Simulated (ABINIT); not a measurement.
# Beyond one shot: CaF2 (Fluorite), part 2 of 3

Wanted: G0W0 and self-consistent gaps of CaF2 (Fluorite), with the cost of the cycles.

ABINIT 10.8.3; LDA and many-body steps on it, plane waves. Known limits of the many-body steps: not at the basis limit; coarse k mesh.

So far. Step 5 (evGW0, cycle 1): Against G0W0 in ABINIT (4×4×4 mesh, 38 bands, screening to 106.1 eV, Godby-Needs plasmon pole), the gap moves by +0.672 eV. This first cycle still uses the starting levels; it takes the full correction, at all points of the mesh, and its linearised value is 10.737 eV. Step 6 (evGW0, cycle 2): Against the cycle before, the gap moves by −0.075 eV.

## (7) evGW0, cycle 3

Level of this step: evGW0 on LDA, plane waves, norm-conserving pseudopotentials (ABINIT).

Contents of run.abi:

```
acell 3*1.0 Angstrom
rprim 
  0.000000000000 2.731000000000 2.731000000000
  2.731000000000 0.000000000000 2.731000000000
  2.731000000000 2.731000000000 -0.000000000000
ntypat 2
znucl 20 9
natom 3
typat 1 2 2
xred 
  0.000000000000 0.000000000000 0.000000000000
  0.250000000000 0.250000000000 0.250000000000
  0.750000000000 0.750000000000 0.750000000000
pp_dirpath "pseudos"
pseudos "Ca.upf, F.upf"
ecut 36
ngkpt 4 4 4
nshiftk 1
shiftk 0 0 0
kptopt 1
chksymbreak 0
istwfk *1
occopt 1
irdwfk 1
optdriver 4
nband 38
gwcalctyp 10
ecutsigx 36
symsigma 1
nkptgw 8
kptgw 
  0.0000000000 0.0000000000 0.0000000000
  0.2500000000 0.0000000000 0.0000000000
  0.5000000000 0.0000000000 0.0000000000
  0.2500000000 0.2500000000 0.0000000000
  0.5000000000 0.2500000000 0.0000000000
  -0.2500000000 0.2500000000 0.0000000000
  0.5000000000 0.5000000000 0.0000000000
  -0.2500000000 0.5000000000 0.2500000000
bdgw 
  7 18
  7 18
  7 18
  7 18
  7 18
  7 18
  7 18
  7 18
ecuteps 3.9
irdscr 1
ppmodel 1
irdqps 1
indata_prefix "in"
outdata_prefix "out"
tmpdata_prefix "tmp"
```

Command:

```console
> OMP_NUM_THREADS=1 mpirun -n 4 abinit run.abi > log
```

The program printed:

```text
.Version 10.8.3 of ABINIT. v10.8.2 released Aug 2026.

 Symmetries : space group Fm -3 m (#225); Bravais cF (face-center cubic)
[... echo of the input left out ...]
== DATASET  1 ==================================================================
-   mpi_nproc: 4, omp_nthreads: 1 (-1 if OMP is not activated)

--- !DatasetInfo
iteration_state: {dtset: 1, }
dimensions: {natom: 3, nkpt: 8, mband: 38, nsppol: 1, nspinor: 1, nspden: 1, mpw: 2874, }
cutoff_energies: {ecut:  36.0, pawecutdg:  -1.0, }
[...]
.  kptgw no:  3; Maximum DeltaE = (  -0.002   0.000) for band index: 11
[...]
.  kptgw no:  7; Maximum DeltaE = (   0.001  -0.000) for band index: 10
.  kptgw no:  8; Maximum DeltaE = (   0.002   0.000) for band index: 12

== END DATASET(S) ==============================================================
================================================================================

 -outvars: echo values of variables after computation  --------
           etotal      0.0000000000E+00
            nband          38
             nkpt           8
          spgroup         225
 [... the other variables as echoed above ...]

 Calculation completed.
```

Elapsed: 18 s, on 4 MPI ranks of Arm Neoverse V2, shared host; peak memory 0.89 GiB.

This step gave:

```
quasiparticle gap on the mesh                         : 11.33 eV
gap of the density functional on the mesh             : 6.948 eV
k of the valence top                                  : 0.5, 0.5, 0
k of the conduction bottom                            : 0, 0, 0
least direct quasiparticle gap on the computed points : 11.64 eV
```

Against the cycle before, the gap moves by −0.006 eV.

## (8) Screening, 4×4×4 mesh, 38 bands, screening to 106.1 eV

This step: RPA screening on LDA, plane waves, norm-conserving pseudopotentials.

Contents of run.abi:

```
acell 3*1.0 Angstrom
rprim 
  0.000000000000 2.731000000000 2.731000000000
  2.731000000000 0.000000000000 2.731000000000
  2.731000000000 2.731000000000 -0.000000000000
ntypat 2
znucl 20 9
natom 3
typat 1 2 2
xred 
  0.000000000000 0.000000000000 0.000000000000
  0.250000000000 0.250000000000 0.250000000000
  0.750000000000 0.750000000000 0.750000000000
pp_dirpath "pseudos"
pseudos "Ca.upf, F.upf"
ecut 36
ngkpt 4 4 4
nshiftk 1
shiftk 0 0 0
kptopt 1
chksymbreak 0
istwfk *1
occopt 1
irdwfk 1
optdriver 3
nband 38
ecuteps 3.9
inclvkb 2
awtr 1
symchi 1
gwcalctyp 10
mbpt_sciss 5.379 eV
nqptdm 1
qptdm 
  0 0 0
indata_prefix "in"
outdata_prefix "out"
tmpdata_prefix "tmp"
```

The program printed:

```text
.Version 10.8.3 of ABINIT. v10.8.2 released Aug 2026.

 Symmetries : space group Fm -3 m (#225); Bravais cF (face-center cubic)
[... echo of the input left out ...]
== DATASET  1 ==================================================================
-   mpi_nproc: 4, omp_nthreads: 1 (-1 if OMP is not activated)

--- !DatasetInfo
iteration_state: {dtset: 1, }
dimensions: {natom: 3, nkpt: 8, mband: 38, nsppol: 1, nspinor: 1, nspden: 1, mpw: 2874, }
cutoff_energies: {ecut:  36.0, pawecutdg:  -1.0, }
electrons: {nelect:   2.40000000E+01, charge:   0.00000000E+00, occopt:   1.00000000E+00, tsmear:   1.00000000E-02, }

 SCREENING: Calculation of the susceptibility and dielectric matrices

 Based on a program developped by R.W. Godby, V. Olevano, G. Onida, and L. Reining.
 Incorporated in ABINIT by V. Olevano, G.-M. Rignanese, and M. Torrent.
.Using double precision arithmetic ; gwpc =  8

[... cell and pseudopotentials left out ...]
--------------------------------------------------------------------------------

 ==== K-mesh for the wavefunctions ====
 Number of points in the irreducible wedge :     8
[... list of points left out ...]
 Together with 48 symmetry operations and time-reversal symmetry
 yields    64 points in the full Brillouin Zone.

 ==== Q-mesh for the screening function ====
 Number of points in the irreducible wedge :     8
[... list of points left out ...]
 Together with 48 symmetry operations and time-reversal symmetry
 yields    64 points in the full Brillouin Zone.

 setmesh: FFT mesh size selected  =    25x   25x   25
          total number of points  =        15625

 vcoul_init : cutoff-mode = AUXILIARY_FUNCTION
 q-points for optical limit:   1
     1)      0.000010    0.000020    0.000030

 Dielectric matrix will be calculated only for some
 selected q points provided by the user through the input variables
 nqptdm and qptdm

- screening: taking advantage of time-reversal symmetry
- Maximum band index for partially occupied states nbvw = 12
- Remaining bands to be divided among processors   nbcw = 26
- Number of bands treated by each node ~6

 rdqps: reading QP wavefunctions of the previous step
        looking for file in_QPS
 file not found, 1st iteration initialized with KS eigenelements

 screening : performing a first self-consistency
 update of the energies in W by a scissor operator
 applying a scissor operator of [eV] :   5.379

 Number of electrons calculated from density =   24.0000; Expected =   24.0000
 average of density, n =  0.087301
 r_s =    1.3984
 omega_plasma =   28.5013 [eV]

 calculating chi0 at frequencies [eV] :
  1    0.000000E+00    0.000000E+00
  2    0.000000E+00    2.850135E+01

--------------------------------------------------------------------------------
  q-point number  1        q = ( 0.000000, 0.000000, 0.000000) [r.l.u.]
--------------------------------------------------------------------------------
[... chi0 elements left out ...]
 For q-point:  0.000010 0.000020 0.000030
  dielectric constant =   1.8943
  dielectric constant without local fields =   2.0000

  Average fulfillment of the sum rule on Im[epsilon] for q-point    1 :     35.83  [%]
[... wings left out ...]
== END DATASET(S) ==============================================================
================================================================================

 -outvars: echo values of variables after computation  --------
           etotal      0.0000000000E+00
            nband          38
             nkpt           8
          spgroup         225
 [... the other variables as echoed above ...]

 Calculation completed.
```

The job ended after 2.7 s (4 MPI ranks; peak memory 0.13 GiB; 10 s of CPU time).

This step gave:

```yaml
eps_infinity_with_local_fields_on_this_mesh_along_the_program_s_q_direction: 1.894
the_same_without_local_fields: 2
plasma_frequency: 28.50 eV
plane_waves_in_the_screening_matrix: 113
```

This screening uses the functional's bands under a rigid shift, the mean opening of the cycle before.

## (9) Screening, 4×4×4 mesh, 38 bands, screening to 106.1 eV

This step: RPA screening on LDA from quasiparticle energies, plane waves, norm-conserving pseudopotentials.

Edit run.abi of step 8 so:

```diff
@@ -30,7 +30,13 @@
 symchi 1
+irdqps 1
 gwcalctyp 10
-mbpt_sciss 5.379 eV
-nqptdm 1
+nqptdm 7
 qptdm 
-  0 0 0
+  0.2500000000 0.0000000000 0.0000000000
+  0.5000000000 0.0000000000 0.0000000000
+  0.2500000000 0.2500000000 0.0000000000
+  0.5000000000 0.2500000000 0.0000000000
+  -0.2500000000 0.2500000000 0.0000000000
+  0.5000000000 0.5000000000 0.0000000000
+  -0.2500000000 0.5000000000 0.2500000000
 indata_prefix "in"
```

Contents of mrgscr.stdin:

```
2
merged
q0_SCR
out_SCR
1
```

Command:

```console
> OMP_NUM_THREADS=1 mpirun -n 4 abinit run.abi > log; mrgscr < mrgscr.stdin
```

The program printed:

```text
.Version 10.8.3 of ABINIT. v10.8.2 released Aug 2026.

 Symmetries : space group Fm -3 m (#225); Bravais cF (face-center cubic)
[... echo of the input left out ...]
== DATASET  1 ==================================================================
-   mpi_nproc: 4, omp_nthreads: 1 (-1 if OMP is not activated)

--- !DatasetInfo
iteration_state: {dtset: 1, }
dimensions: {natom: 3, nkpt: 8, mband: 38, nsppol: 1, nspinor: 1, nspden: 1, mpw: 2874, }
cutoff_energies: {ecut:  36.0, pawecutdg:  -1.0, }
[...]
q-point number  1        q = ( 0.250000, 0.000000, 0.000000) [r.l.u.]
--------------------------------------------------------------------------------
[... chi0 elements left out ...]
  Average fulfillment of the sum rule on Im[epsilon] for q-point    2 :     55.40  [%]

--------------------------------------------------------------------------------
  q-point number  2        q = ( 0.500000, 0.000000, 0.000000) [r.l.u.]
--------------------------------------------------------------------------------
[... chi0 elements left out ...]
  Average fulfillment of the sum rule on Im[epsilon] for q-point    3 :     46.11  [%]

 [... 5 further q-points ...]
```

Run time: 4.1 s. Hardware: 4 MPI ranks; peak memory 0.46 GiB; 16 s of CPU time.

This step gave:

```
plasma frequency                    : 28.50 eV
plane waves in the screening matrix : 113
```

This screening reads the quasiparticle levels of the cycle before.

## (10) evGW, cycle 1

This step: evGW on LDA, plane waves, norm-conserving pseudopotentials.

Edit run.abi of step 9 so:

```diff
@@ -24,12 +24,10 @@
 irdwfk 1
-optdriver 3
+optdriver 4
 nband 38
-ecuteps 3.9
-inclvkb 2
-awtr 1
-symchi 1
-irdqps 1
 gwcalctyp 10
-nqptdm 7
-qptdm 
+ecutsigx 36
+symsigma 1
+nkptgw 8
+kptgw 
+  0.0000000000 0.0000000000 0.0000000000
   0.2500000000 0.0000000000 0.0000000000
@@ -41,2 +39,15 @@
   -0.2500000000 0.5000000000 0.2500000000
+bdgw 
+  7 18
+  7 18
+  7 18
+  7 18
+  7 18
+  7 18
+  7 18
+  7 18
+ecuteps 3.9
+irdscr 1
+ppmodel 1
+irdqps 1
 indata_prefix "in"
```

Command:

```console
> OMP_NUM_THREADS=1 mpirun -n 4 abinit run.abi > log
```

The program printed:

```text
.Version 10.8.3 of ABINIT. v10.8.2 released Aug 2026.

 Symmetries : space group Fm -3 m (#225); Bravais cF (face-center cubic)
[... echo of the input left out ...]
== DATASET  1 ==================================================================
-   mpi_nproc: 4, omp_nthreads: 1 (-1 if OMP is not activated)

--- !DatasetInfo
iteration_state: {dtset: 1, }
dimensions: {natom: 3, nkpt: 8, mband: 38, nsppol: 1, nspinor: 1, nspden: 1, mpw: 2874, }
cutoff_energies: {ecut:  36.0, pawecutdg:  -1.0, }
[...]
.  kptgw no:  3; Maximum DeltaE = (   0.426  -0.000) for band index:  3
[...]
.  kptgw no:  7; Maximum DeltaE = (   0.368   0.000) for band index:  1
.  kptgw no:  8; Maximum DeltaE = (   0.357   0.000) for band index:  1

== END DATASET(S) ==============================================================
================================================================================

 -outvars: echo values of variables after computation  --------
           etotal      0.0000000000E+00
            nband          38
             nkpt           8
          spgroup         225
 [... the other variables as echoed above ...]

 Calculation completed.
```

It took 17 s on 4 MPI ranks; peak memory 0.96 GiB; 69 s of CPU time.

Numbers from this step:

- quasiparticle gap on the mesh: 12.30 eV
- gap of the density functional on the mesh: 6.948 eV
- k of the valence top: 0.5, 0.5, 0
- k of the conduction bottom: 0, 0, 0
- least direct quasiparticle gap on the computed points: 12.61 eV

Against G0W0 in ABINIT (4×4×4 mesh, 38 bands, screening to 106.1 eV, Godby-Needs plasmon pole), the gap moves by +1.559 eV.

## (11) Screening, 4×4×4 mesh, 38 bands, screening to 106.1 eV

This step: RPA screening on LDA, plane waves, norm-conserving pseudopotentials.

Contents of run.abi:

```
acell 3*1.0 Angstrom
rprim 
  0.000000000000 2.731000000000 2.731000000000
  2.731000000000 0.000000000000 2.731000000000
  2.731000000000 2.731000000000 -0.000000000000
ntypat 2
znucl 20 9
natom 3
typat 1 2 2
xred 
  0.000000000000 0.000000000000 0.000000000000
  0.250000000000 0.250000000000 0.250000000000
  0.750000000000 0.750000000000 0.750000000000
pp_dirpath "pseudos"
pseudos "Ca.upf, F.upf"
ecut 36
ngkpt 4 4 4
nshiftk 1
shiftk 0 0 0
kptopt 1
chksymbreak 0
istwfk *1
occopt 1
irdwfk 1
optdriver 3
nband 38
ecuteps 3.9
inclvkb 2
awtr 1
symchi 1
gwcalctyp 10
mbpt_sciss 6.401 eV
nqptdm 1
qptdm 
  0 0 0
indata_prefix "in"
outdata_prefix "out"
tmpdata_prefix "tmp"
```

The program printed:

```text
.Version 10.8.3 of ABINIT. v10.8.2 released Aug 2026.

 Symmetries : space group Fm -3 m (#225); Bravais cF (face-center cubic)
[... echo of the input left out ...]
== DATASET  1 ==================================================================
-   mpi_nproc: 4, omp_nthreads: 1 (-1 if OMP is not activated)

--- !DatasetInfo
iteration_state: {dtset: 1, }
dimensions: {natom: 3, nkpt: 8, mband: 38, nsppol: 1, nspinor: 1, nspden: 1, mpw: 2874, }
cutoff_energies: {ecut:  36.0, pawecutdg:  -1.0, }
[...]
[... chi0 elements left out ...]
 For q-point:  0.000010 0.000020 0.000030
  dielectric constant =   1.8532
  dielectric constant without local fields =   1.9523

  Average fulfillment of the sum rule on Im[epsilon] for q-point    1 :     36.88  [%]
[... wings left out ...]
== END DATASET(S) ==============================================================
================================================================================

 -outvars: echo values of variables after computation  --------
           etotal      0.0000000000E+00
            nband          38
             nkpt           8
          spgroup         225
 [... the other variables as echoed above ...]

 Calculation completed.
```

Wall time 2.8 s (4 MPI ranks); peak memory 0.13 GiB.

This step gave:

```
ε∞ with local fields, on this mesh, along the program's q direction : 1.853
the same without local fields                                       : 1.952
plasma frequency                                                    : 28.50 eV
plane waves in the screening matrix                                 : 113
```

This screening uses the functional's bands under a rigid shift, the mean opening of the cycle before.

## (12) Screening, 4×4×4 mesh, 38 bands, screening to 106.1 eV

This step: RPA screening on LDA from quasiparticle energies, plane waves, norm-conserving pseudopotentials.

Edit run.abi of step 11 so:

```diff
@@ -30,7 +30,13 @@
 symchi 1
+irdqps 1
 gwcalctyp 10
-mbpt_sciss 6.401 eV
-nqptdm 1
+nqptdm 7
 qptdm 
-  0 0 0
+  0.2500000000 0.0000000000 0.0000000000
+  0.5000000000 0.0000000000 0.0000000000
+  0.2500000000 0.2500000000 0.0000000000
+  0.5000000000 0.2500000000 0.0000000000
+  -0.2500000000 0.2500000000 0.0000000000
+  0.5000000000 0.5000000000 0.0000000000
+  -0.2500000000 0.5000000000 0.2500000000
 indata_prefix "in"
```

mrgscr.stdin is that of step 9.

Command:

```console
> OMP_NUM_THREADS=1 mpirun -n 4 abinit run.abi > log; mrgscr < mrgscr.stdin
```

The program printed:

```text
.Version 10.8.3 of ABINIT. v10.8.2 released Aug 2026.

 Symmetries : space group Fm -3 m (#225); Bravais cF (face-center cubic)
[... echo of the input left out ...]
== DATASET  1 ==================================================================
-   mpi_nproc: 4, omp_nthreads: 1 (-1 if OMP is not activated)

--- !DatasetInfo
iteration_state: {dtset: 1, }
dimensions: {natom: 3, nkpt: 8, mband: 38, nsppol: 1, nspinor: 1, nspden: 1, mpw: 2874, }
cutoff_energies: {ecut:  36.0, pawecutdg:  -1.0, }
[...]
q-point number  1        q = ( 0.250000, 0.000000, 0.000000) [r.l.u.]
--------------------------------------------------------------------------------
[... chi0 elements left out ...]
  Average fulfillment of the sum rule on Im[epsilon] for q-point    2 :     56.80  [%]

--------------------------------------------------------------------------------
  q-point number  2        q = ( 0.500000, 0.000000, 0.000000) [r.l.u.]
--------------------------------------------------------------------------------
[... chi0 elements left out ...]
  Average fulfillment of the sum rule on Im[epsilon] for q-point    3 :     47.06  [%]

 [... 5 further q-points ...]
```

It took 4.2 s on 4 MPI ranks; peak memory 0.46 GiB; 16 s of CPU time.

Numbers from this step:

```
plasma frequency                    : 28.50 eV
plane waves in the screening matrix : 113
```

This screening reads the quasiparticle levels of the cycle before.

## (13) evGW, cycle 2

This step: evGW on LDA, plane waves, norm-conserving pseudopotentials.

Edit run.abi of step 12 so:

```diff
@@ -24,12 +24,10 @@
 irdwfk 1
-optdriver 3
+optdriver 4
 nband 38
-ecuteps 3.9
-inclvkb 2
-awtr 1
-symchi 1
-irdqps 1
 gwcalctyp 10
-nqptdm 7
-qptdm 
+ecutsigx 36
+symsigma 1
+nkptgw 8
+kptgw 
+  0.0000000000 0.0000000000 0.0000000000
   0.2500000000 0.0000000000 0.0000000000
@@ -41,2 +39,15 @@
   -0.2500000000 0.5000000000 0.2500000000
+bdgw 
+  7 18
+  7 18
+  7 18
+  7 18
+  7 18
+  7 18
+  7 18
+  7 18
+ecuteps 3.9
+irdscr 1
+ppmodel 1
+irdqps 1
 indata_prefix "in"
```

Command:

```console
> OMP_NUM_THREADS=1 mpirun -n 4 abinit run.abi > log
```

The program printed:

```text
.Version 10.8.3 of ABINIT. v10.8.2 released Aug 2026.

 Symmetries : space group Fm -3 m (#225); Bravais cF (face-center cubic)
[... echo of the input left out ...]
== DATASET  1 ==================================================================
-   mpi_nproc: 4, omp_nthreads: 1 (-1 if OMP is not activated)

--- !DatasetInfo
iteration_state: {dtset: 1, }
dimensions: {natom: 3, nkpt: 8, mband: 38, nsppol: 1, nspinor: 1, nspden: 1, mpw: 2874, }
cutoff_energies: {ecut:  36.0, pawecutdg:  -1.0, }
[...]
.  kptgw no:  3; Maximum DeltaE = (   0.043   0.000) for band index:  5
[...]
.  kptgw no:  7; Maximum DeltaE = (   0.040   0.000) for band index:  1
.  kptgw no:  8; Maximum DeltaE = (   0.038   0.000) for band index:  1

== END DATASET(S) ==============================================================
================================================================================

 -outvars: echo values of variables after computation  --------
           etotal      0.0000000000E+00
            nband          38
             nkpt           8
          spgroup         225
 [... the other variables as echoed above ...]

 Calculation completed.
```

Elapsed: 18 s, on 4 MPI ranks; peak memory 0.96 GiB.

Numbers from this step:

| Property | Result |
| --- | --- |
| quasiparticle gap on the mesh | 12.42 eV |
| gap of the density functional on the mesh | 6.948 eV |
| k of the valence top | 0.5, 0.5, 0 |
| k of the conduction bottom | 0, 0, 0 |
| least direct quasiparticle gap on the computed points | 12.73 eV |

Against the cycle before, the gap moves by +0.124 eV.

(Part 2 of 3 ends here.)

[Paths, hosts, dates, memory and timing lines, banners, echoed tables and standing remarks are left out of the program output.]

[Logs are printed without paths, hosts, clocks, repeated set-up lines and the standing remarks that a program may print on its own settings, such as how far it seeks lower states.]

[Runs of the session that timed out or met a known fault of the program may be left out.]

[Hosts, paths, dates, database ids (printed as entryN), source tags and the programs' standing remarks are cut or masked in the printed files.]

[G0W0 gaps are taken among the corrected bands and points alone; a level outside them can change the order at an edge.]

[Where the unnamed code stands beside ABINIT at settings called matched, ABINIT's density can come from a denser mesh and the files from another edition; pairs whose starting gaps differed by over 0.03 eV were left out, so agreement reads better than it is.]
